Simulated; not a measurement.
# Mg_i (void) in LiF (Fm-3m), charge +2

Aim: the structure, spin and electronic states of Mg_i (void) in LiF (Fm-3m) with charge +2. The model is a cell of 54 host atoms with 1 Mg put in.

Calculated with an electronic-structure code; plane-wave PAW DFT, PBEsol; relaxation and single points of a defect supercell at fixed charge in a uniform background.

### Step 1. Set-up

The cell holds 55 atoms: 27 Li, 27 F and 1 Mg. Its edges and angles: a = 8.499 Å, b = 8.499 Å, c = 8.499 Å, α = 60.0°, β = 60.0°, γ = 60.0°. It derives from LiF (space group Fm-3m). Nearest the centre at fractional (0.083, 0.750, 0.750): Mg55 at 0.00 Å, Li17 at 1.73 Å, F54 at 1.73 Å, F16 at 1.73 Å, F12 at 1.73 Å, Li5 at 1.73 Å, Li13 at 1.73 Å, Li35 at 1.73 Å. The cell carries charge +2.

Known beforehand: the electronic dielectric constant, 2.09, and the static one, 9.46, from a response run on this crystal (DFPT, PBEsol) at that run's own cell.

The cell's shortest repeat is 8.5 Å.

### Step 2. Relaxing the atoms, PBEsol

Each atom starts 0.05 Å or so off its site in a random direction: a symmetric start keeps its symmetry, and would miss off-centre moves and Jahn–Teller distortions. Forces are taken at one point at (¼, ¼, ¼). The cell holds 2 electrons fewer than the neutral one, with a uniform background that keeps it neutral on the whole.

The input, qp2.relax/input.yaml:

```yaml
crystal:
  lattice:
    - [0.0, 6.00988155, 6.00988155]
    - [6.00988155, 0.0, 6.00988155]
    - [6.00988155, 6.00988155, 0.0]
  atoms:
    - { symbol: Li, position: [0.0, 0.0, 0.0] }
    - { symbol: F, position: [0.16666667, 0.16666667, 0.16666667] }
    - { symbol: Li, position: [0.0, 0.0, 0.33333333] }
    - { symbol: F, position: [0.16666667, 0.16666667, 0.5] }
    - { symbol: Li, position: [0.0, 0.0, 0.66666667] }
    - { symbol: F, position: [0.16666667, 0.16666667, 0.83333333] }
    - { symbol: Li, position: [0.0, 0.33333333, 0.0] }
    - { symbol: F, position: [0.16666667, 0.5, 0.16666667] }
    - { symbol: Li, position: [0.0, 0.33333333, 0.33333333] }
    - { symbol: F, position: [0.16666667, 0.5, 0.5] }
    - { symbol: Li, position: [0.0, 0.33333333, 0.66666667] }
    - { symbol: F, position: [0.16666667, 0.5, 0.83333333] }
    - { symbol: Li, position: [0.0, 0.66666667, 0.0] }
    - { symbol: F, position: [0.16666667, 0.83333333, 0.16666667] }
    - { symbol: Li, position: [0.0, 0.66666667, 0.33333333] }
    - { symbol: F, position: [0.16666667, 0.83333333, 0.5] }
    - { symbol: Li, position: [0.0, 0.66666667, 0.66666667] }
    - { symbol: F, position: [0.16666667, 0.83333333, 0.83333333] }
    - { symbol: Li, position: [0.33333333, 0.0, 0.0] }
    - { symbol: F, position: [0.5, 0.16666667, 0.16666667] }
    - { symbol: Li, position: [0.33333333, 0.0, 0.33333333] }
    - { symbol: F, position: [0.5, 0.16666667, 0.5] }
    - { symbol: Li, position: [0.33333333, 0.0, 0.66666667] }
    - { symbol: F, position: [0.5, 0.16666667, 0.83333333] }
    - { symbol: Li, position: [0.33333333, 0.33333333, 0.0] }
    - { symbol: F, position: [0.5, 0.5, 0.16666667] }
    - { symbol: Li, position: [0.33333333, 0.33333333, 0.33333333] }
    - { symbol: F, position: [0.5, 0.5, 0.5] }
    - { symbol: Li, position: [0.33333333, 0.33333333, 0.66666667] }
    - { symbol: F, position: [0.5, 0.5, 0.83333333] }
    - { symbol: Li, position: [0.33333333, 0.66666667, 0.0] }
    - { symbol: F, position: [0.5, 0.83333333, 0.16666667] }
    - { symbol: Li, position: [0.33333333, 0.66666667, 0.33333333] }
    - { symbol: F, position: [0.5, 0.83333333, 0.5] }
    - { symbol: Li, position: [0.33333333, 0.66666667, 0.66666667] }
    - { symbol: F, position: [0.5, 0.83333333, 0.83333333] }
    - { symbol: Li, position: [0.66666667, 0.0, 0.0] }
    - { symbol: F, position: [0.83333333, 0.16666667, 0.16666667] }
    - { symbol: Li, position: [0.66666667, 0.0, 0.33333333] }
    - { symbol: F, position: [0.83333333, 0.16666667, 0.5] }
    - { symbol: Li, position: [0.66666667, 0.0, 0.66666667] }
    - { symbol: F, position: [0.83333333, 0.16666667, 0.83333333] }
    - { symbol: Li, position: [0.66666667, 0.33333333, 0.0] }
    - { symbol: F, position: [0.83333333, 0.5, 0.16666667] }
    - { symbol: Li, position: [0.66666667, 0.33333333, 0.33333333] }
    - { symbol: F, position: [0.83333333, 0.5, 0.5] }
    - { symbol: Li, position: [0.66666667, 0.33333333, 0.66666667] }
    - { symbol: F, position: [0.83333333, 0.5, 0.83333333] }
    - { symbol: Li, position: [0.66666667, 0.66666667, 0.0] }
    - { symbol: F, position: [0.83333333, 0.83333333, 0.16666667] }
    - { symbol: Li, position: [0.66666667, 0.66666667, 0.33333333] }
    - { symbol: F, position: [0.83333333, 0.83333333, 0.5] }
    - { symbol: Li, position: [0.66666667, 0.66666667, 0.66666667] }
    - { symbol: F, position: [0.83333333, 0.83333333, 0.83333333] }
    - { symbol: Mg, position: [0.083333, 0.75, 0.75] }
  host:
    repeats: [3, 3, 3]
    atoms:
      - { symbol: Li, position: [0.0, 0.0, 0.0] }
      - { symbol: F, position: [0.5, 0.5, 0.5] }
total_charge: 2
basis:
  ecutwfc: 420
  xc_grid: 2
hamiltonian:
  xc: pbesol
  pseudopotentials: { kind: paw, paw: { folder: soft_1 }, xc_functional: pbe }
kpoints:
  mp_grid: { grid: [1, 1, 1], shift: [0.25, 0.25, 0.25] }
scf:
  occupations: { method: fixed }
  max_iter: 60
output:
  forces: true
  charged_corrections:
    epsilon: 2.09
    static_epsilon: 9.46
    defect_position: [0.083333, 0.75, 0.75]
relax:
  f_tol: 0.02
  max_steps: 80
  random_displacement: { amplitude: 0.05, seed: 1393 }
checkpoint:
  write: "../qp2.relax.run"
  compress: false
  write_wavefunctions: true
  write_every: 100000
```

The run is started by

```
dft run input.yaml --threads 4 --pin off --max-ram 7536MiB --backend cpu --events-out ev --progress --plain --runs-dir out
```

Numbers of over 12 decimals in the logs are rounded to 6 here.

The log of the run:

```text
[... repeated set-up lines and file paths are left out, and long positions are rounded to six places ...]
Engine: dft, aarch64-unknown-linux-gnu
Pseudopotentials: kind: paw
Pseudopotential: Li, paw, valence charge 3, recommended cutoff 420 eV (normal), soft_1/Li.paw
Pseudopotential: F, paw, valence charge 7, recommended cutoff 420 eV (normal), soft_1/F.paw
Pseudopotential: Mg, paw, valence charge 10, recommended cutoff 420 eV (normal), soft_1/Mg.paw
Functional definition: PBEsol
  exchange = pbesol_x
  correlation = pbesol_c
Crystal: 55 atoms, lattice volume = 434.138 Å³
Basis set: ecut = 420 eV, 8441 PW (Γ), exchange–correlation on 120×120×120 points (8 copies of the dense FFT grid, shifted against one another)
Bands: 194, of which v1, the nominal top of the filled ones, is band 139 counted from 1 (138 counted from 0)
Symmetry: 1 space group operations
k-points: 1
Non-local potential: Li, projectors of the file, l = 0: 3, l = 1: 2, l = 2: 1
Non-local potential: F, projectors of the file, l = 0: 2, l = 1: 2, l = 2: 1
Non-local potential: Mg, projectors of the file, l = 0: 3, l = 1: 2, l = 2: 1
PAW form: soft (Blöchl's): semilocal exchange-correlation on the pseudo side does not see the compensation charge
PAW frozen core: F, regenerated for the run's functional, and the local potential with it (the file was generated under x = pbe(κ = 0.804, μ = 0.219515), c = pbe(β = 0.066725))
PAW frozen core: Mg, regenerated for the run's functional, and the local potential with it (the file was generated under x = pbe(κ = 0.804, μ = 0.219515), c = pbe(β = 0.066725))
PAW one-centre angular grid: Li, 110 points (default); XC on 64 Gauss nodes
PAW one-centre angular grid: F, 110 points (default); XC on 64 Gauss nodes
PAW one-centre angular grid: Mg, 110 points (default); XC on 64 Gauss nodes
Initial density: superposition of atomic densities (chi_scale 0.1, normalization cell, long waves kept (reshape's long-wave potential 0.64 eV rms))
Initial wavefunctions: pseudopotential atomic-orbital guess
Functional: x = pbesol(κ = 0.804, μ = 0.123457), c = pbesol(β = 0.046)
SCF iter   1: F=—  HF=-29090.858695 eV  |F-HF|=—  |Δ(HF+E_count)|=         —  Δρ=7.83e-2  dr2=2.08e1  ethr=3.10e-3  ⟨swp⟩=6.0  Hψ=588  notcnv=0  defer=51
preconditioner: auto → Resta (q_TF=auto, 2.533 Å⁻¹)  ε∞=2.9  [insulator: Δε(μ)=3.699 eV  Ē_g=19.214 eV  n_scr=112 (ndim 8)  ℏωp=26.2 eV  f_vac=0.000  ε∞_Penn≈2.9]
SCF iter   2: F=—  HF=-29089.888157 eV  |F-HF|=—  |Δ(HF+E_count)|=   9.71e-1  Δρ=4.16e-2  dr2=5.27e0  ethr=3.10e-3  ⟨swp⟩=3.0  Hψ=349  notcnv=0  defer=51
SCF iter   3: F=—  HF=-29090.180739 eV  |F-HF|=—  |Δ(HF+E_count)|=   2.93e-1  Δρ=1.73e-2  dr2=8.06e-1  ethr=1.90e-3  ⟨swp⟩=4.0  Hψ=292  notcnv=0  defer=53
SCF iter   4: F=—  HF=-29090.052662 eV  |F-HF|=—  |Δ(HF+E_count)|=   1.28e-1  Δρ=2.84e-3  dr2=2.68e-2  ethr=2.90e-4  ⟨swp⟩=2.0  Hψ=345  notcnv=0  defer=51
SCF iter   5: F=—  HF=-29090.068904 eV  |F-HF|=—  |Δ(HF+E_count)|=   1.62e-2  Δρ=7.88e-4  dr2=1.49e-3  ethr=9.63e-6  ⟨swp⟩=3.0  Hψ=286  notcnv=0  defer=53
SCF iter   6: F=—  HF=-29090.070991 eV  |F-HF|=—  |Δ(HF+E_count)|=   2.09e-3  Δρ=5.00e-4  dr2=5.64e-4  ethr=5.38e-7  ⟨swp⟩=2.0  Hψ=253  notcnv=0  defer=53
SCF iter   7: F=—  HF=-29090.070855 eV  |F-HF|=—  |Δ(HF+E_count)|=   1.36e-4  Δρ=6.45e-5  dr2=9.79e-6  ethr=2.03e-7  ⟨swp⟩=2.0  Hψ=248  notcnv=0  defer=53
SCF iter   8: F=-29090.070868 eV  HF=-29090.070868 eV  |F-HF|=1.45e-7  |Δ(HF+E_count)|=   1.28e-5  Δρ=1.79e-5  dr2=8.88e-7  ethr=3.52e-9  ⟨swp⟩=4.0  Hψ=514  notcnv=0
SCF 1 converged in 8 iterations: F = -29090.070868 eV  dr2 = 8.88e-7
  greatest PAW one-centre occupation: 1.001 electrons in one spin orbital (limit 2), on the Mg atom at site 54 (counted from 0), in its partial waves of l = 1
relax step   1: F+E_penalty+E_count = -29090.07086773 eV  Δ(F+E_penalty+E_count) = +0.000e0 eV  max|allowed force component| = 4.499e0 eV/Å  Δτ_max = 0.0000 Å  (8 SCF iters, dr2 threshold 1.00e-5 eV, accepted)
[... the SCF cycles and remarks between the steps are left out from here to the last step ...]
relax step   2: F+E_penalty+E_count = -29093.05445223 eV  Δ(F+E_penalty+E_count) = -2.984e0 eV  max|allowed force component| = 3.537e0 eV/Å  Δτ_max = 0.0917 Å  (5 SCF iters, dr2 threshold 1.00e-4 eV, accepted)
relax step   3: F+E_penalty+E_count = -29096.38779796 eV  Δ(F+E_penalty+E_count) = -3.333e0 eV  max|allowed force component| = 1.842e0 eV/Å  Δτ_max = 0.1999 Å  (6 SCF iters, dr2 threshold 1.00e-4 eV, accepted)
relax step   4: F+E_penalty+E_count = -29097.92177034 eV  Δ(F+E_penalty+E_count) = -1.534e0 eV  max|allowed force component| = 7.835e-1 eV/Å  Δτ_max = 0.2000 Å  (6 SCF iters, dr2 threshold 1.00e-4 eV, accepted)
relax step   5: F+E_penalty+E_count = -29098.37537220 eV  Δ(F+E_penalty+E_count) = -4.536e-1 eV  max|allowed force component| = 6.728e-2 eV/Å  Δτ_max = 0.2000 Å  (6 SCF iters, dr2 threshold 1.00e-4 eV, accepted)
SCF iter   1: F=—  HF=-29098.378336 eV  |F-HF|=—  |Δ(HF+E_count)|=         —  Δρ=2.91e-3  dr2=1.48e-2  ethr=3.63e-5  ⟨swp⟩=5.0  Hψ=373  notcnv=0  defer=53
SCF iter   2: F=—  HF=-29098.378298 eV  |F-HF|=—  |Δ(HF+E_count)|=   3.81e-5  Δρ=1.49e-3  dr2=4.07e-3  ethr=5.31e-6  ⟨swp⟩=2.0  Hψ=315  notcnv=0  defer=53
SCF iter   3: F=—  HF=-29098.378787 eV  |F-HF|=—  |Δ(HF+E_count)|=   4.90e-4  Δρ=3.82e-4  dr2=3.83e-4  ethr=1.46e-6  ⟨swp⟩=2.0  Hψ=285  notcnv=0  defer=53
SCF iter   4: F=—  HF=-29098.378691 eV  |F-HF|=—  |Δ(HF+E_count)|=   9.66e-5  Δρ=8.14e-5  dr2=1.62e-5  ethr=1.38e-7  ⟨swp⟩=2.0  Hψ=252  notcnv=0  defer=52
SCF iter   5: F=—  HF=-29098.379207 eV  |F-HF|=—  |Δ(HF+E_count)|=   5.16e-4  Δρ=1.60e-5  dr2=7.74e-7  ethr=5.81e-9  ⟨swp⟩=2.0  Hψ=277  notcnv=0  defer=50
SCF iter   6: F=—  HF=-29098.379207 eV  |F-HF|=—  |Δ(HF+E_count)|=   9.68e-8  Δρ=1.09e-5  dr2=2.92e-7  ethr=3.60e-11  ⟨swp⟩=4.0  Hψ=611  notcnv=0
SCF iter   7: F=-29098.379207 eV  HF=-29098.379207 eV  |F-HF|=3.29e-9  |Δ(HF+E_count)|=   5.36e-8  Δρ=1.49e-6  dr2=8.67e-9  ethr=3.60e-11  ⟨swp⟩=2.0  Hψ=589  notcnv=0
SCF 6 converged in 7 iterations: F = -29098.379207 eV  dr2 = 8.67e-9
relax step   6: F+E_penalty+E_count = -29098.37920690 eV  Δ(F+E_penalty+E_count) = -3.835e-3 eV  max|allowed force component| = 1.082e-2 eV/Å  Δτ_max = 0.0264 Å  (7 SCF iters, accepted)
NSCF: frozen V_eff on 1 k-points
the band table was solved once a step of the walk had ended and its energy, with any forces and stress, was formed, with the checks that follow a solve (928 applications of the Hamiltonian). They found nothing against the state; [...]
SCF converged after 7 iterations
Free energy (F): -29098.379207 eV
Harris-Foulkes:  -29098.379207 eV  (|F-HF|=3.29e-9)
Internal energy: -29098.379207 eV  (E = F + TS)
E sigma→0 (E₀):  -29098.379207 eV
Fermi energy:    1.448805 eV
--- Per-component energies (eV) ---
  E_band       = -3413.227762
  E_kinetic    = 5891.543911
  E_local      = -19135.790826  (includes V_loc(G=0)·N_el)
  E_nonlocal   = 2035.493313
  E_hartree    = 6631.802771
  E_xc         = -2333.880753
  E_vxc        = -3015.174481  (∫ρ·V_xc dr)
  E_paw        = -6253.256901  (= ΣΔE_a)
  E_vpaw       = -2452.931270  (= ΣTr[D̂ρ^β])
  E_aug_tail   = 0.026486  (compensation charges beyond the density's cutoff)
  E_ewald      = -15935.522023
  E_core_change = 1.204814  (= ΣΔE_core)
  E_smearing   = -0.000000  (= −TS)
  E_closure    = -0.000000  (closes the sum)
  E_deformation_potential = 32.683330  (in the stress; not in F)
  Σ components = -29098.379207   (vs F -29098.379207, Δ=0.00e0)
--- Forces (eV/Å), atoms counted from 1 ---
  atom   1  Li     0.00044881    -0.00082808    -0.00035265
  atom   2  F     -0.00161642     0.00080695    -0.00038268
  [... 2 atoms left out ...]
  atom   5  Li     0.00597659     0.00363236     0.00230433
  [... 6 atoms left out ...]
  atom  12  F      0.00055109    -0.00652114     0.00350679
  atom  13  Li     0.00446691     0.00247116     0.00258445
  [... 2 atoms left out ...]
  atom  16  F      0.00243171     0.00297327    -0.00532005
  atom  17  Li    -0.00581094    -0.00764165    -0.00857800
  atom  18  F      0.00841960     0.00785759     0.00871123
  [... 16 atoms left out ...]
  atom  35  Li     0.00579716     0.00173143     0.00253133
  [... 12 atoms left out ...]
  atom  48  F      0.00028784     0.00227870     0.00623035
  [... 5 atoms left out ...]
  atom  54  F     -0.00639268     0.00289842     0.00399851
  atom  55  Mg    -0.00486188    -0.00938825    -0.01082455
  max |Σ_I F_I| component: 8.19e-6 eV/Å
--- Charged-cell corrections in eV (Makov–Payne, q = +2.000 e, ε = 9.460) ---
  F (periodic)     = -29098.379207  (uncorrected; the corrections below are reported, never added to it)
  E_corr1          = +1.161237  (monopole, q²α_M/2εL)
  F Makov-Payne    = -29097.217969  (F + E_corr1; no measured alignment; for a localised charge, not one spread in a band: unchecked)
  no potential alignment in this run, which stands beside a crystal: run the host's input off dft write-host-input, and read the two finished runs by dft place-levels (neither reads a slab, a wire or a sheet, whose cell leaves a vacuum)
--- Band table (eV) ---
  k-point 0: bands = ["-69.9711", "-39.3664", "-39.3499", "-39.3297", [... 186 left out ...] "18.7078", "18.7127", "18.8861", "19.0826"]
--- Relaxed structure (6 steps of the walk, 6 accepted, 0 SCFs on fresh bases) ---
  F+E_penalty+E_count = -29098.37920690 eV   max|allowed force component| = 1.082e-2 eV/Å
  atoms:
    - { symbol: Li, position: [-0.003381, 0.006119, 0.006289] }
    - { symbol: F, position: [0.165132, 0.167725, 0.167812] }
    [... 2 atoms left out ...]
    - { symbol: Li, position: [-0.030364, 0.088811, 0.638389] }
    [... 6 atoms left out ...]
    - { symbol: F, position: [0.170275, 0.486418, 0.838851] }
    - { symbol: Li, position: [-0.030212, 0.638264, 0.088752] }
    [... 2 atoms left out ...]
    - { symbol: F, position: [0.170314, 0.838633, 0.486362] }
    - { symbol: Li, position: [-0.033389, 0.635800, 0.635872] }
    - { symbol: F, position: [0.168813, 0.836140, 0.836340] }
    [... 16 atoms left out ...]
    - { symbol: Li, position: [0.424955, 0.636889, 0.637138] }
    [... 12 atoms left out ...]
    - { symbol: F, position: [0.829171, 0.497264, 0.837577] }
    [... 5 atoms left out ...]
    - { symbol: F, position: [0.822172, 0.837035, 0.837139] }
    - { symbol: Mg, position: [0.083948, 0.747648, 0.747568] }
```

Run time: 18 s. Hardware: 4 threads of Arm Neoverse V2, shared host; peak memory 0.81 GiB; 64 s of CPU time.

The steps of the relaxation:

```csv
step,energy less that of the first step (eV),largest force component (eV/Å)
1,0.0000,4.4985
2,-2.9836,3.5368
3,-6.3169,1.8422
4,-7.8509,0.7835
5,-8.3045,0.0673
6,-8.3083,0.0108
```

The atoms that moved most (Å, from the sites as typed, ahead of the random displacement, the mean shift of all atoms taken out):

| atom | dx | dy | dz | length |
| --- | --- | --- | --- | --- |
| Li17 | -0.375 | -0.383 | -0.383 | 0.659 |
| Li35 | -0.361 | 0.376 | 0.375 | 0.642 |
| Li5 | 0.359 | -0.350 | 0.354 | 0.614 |
| Li13 | 0.358 | 0.354 | -0.349 | 0.613 |
| F16 | -0.055 | -0.058 | 0.057 | 0.098 |
| F12 | -0.053 | 0.057 | -0.057 | 0.096 |
| Li25 | -0.021 | 0.073 | -0.023 | 0.079 |
| Li3 | -0.021 | -0.072 | 0.025 | 0.079 |

The largest force component ends at 0.0108 eV/Å, within the tolerance of 0.02 eV/Å. The energy fell by 8.31 eV, counted from the randomly displaced start.

Neighbours of Mg55 at the end:

```
atom  distance (Å)
 F16         1.813
 F12         1.813
 F54         1.817
 F18         1.819
Li17         2.366
Li35         2.367
 Li5         2.368
Li13         2.368
```

(Part 1 of 2 ends here.)

[Logs are printed without paths, hosts, clocks, repeated set-up lines and the standing remarks that a program may print on its own settings, such as how far it seeks lower states.]

[Hosts, paths, dates, database ids (printed as entryN), source tags and the programs' standing remarks are cut or masked in the printed files.]

[A defect's name tells the site on which it was built; relaxed atoms can leave that site.]

[For some hosts the program warned that the k-mesh of the response run may be too coarse for force constants and the static dielectric constant; such warnings are not shown here.]
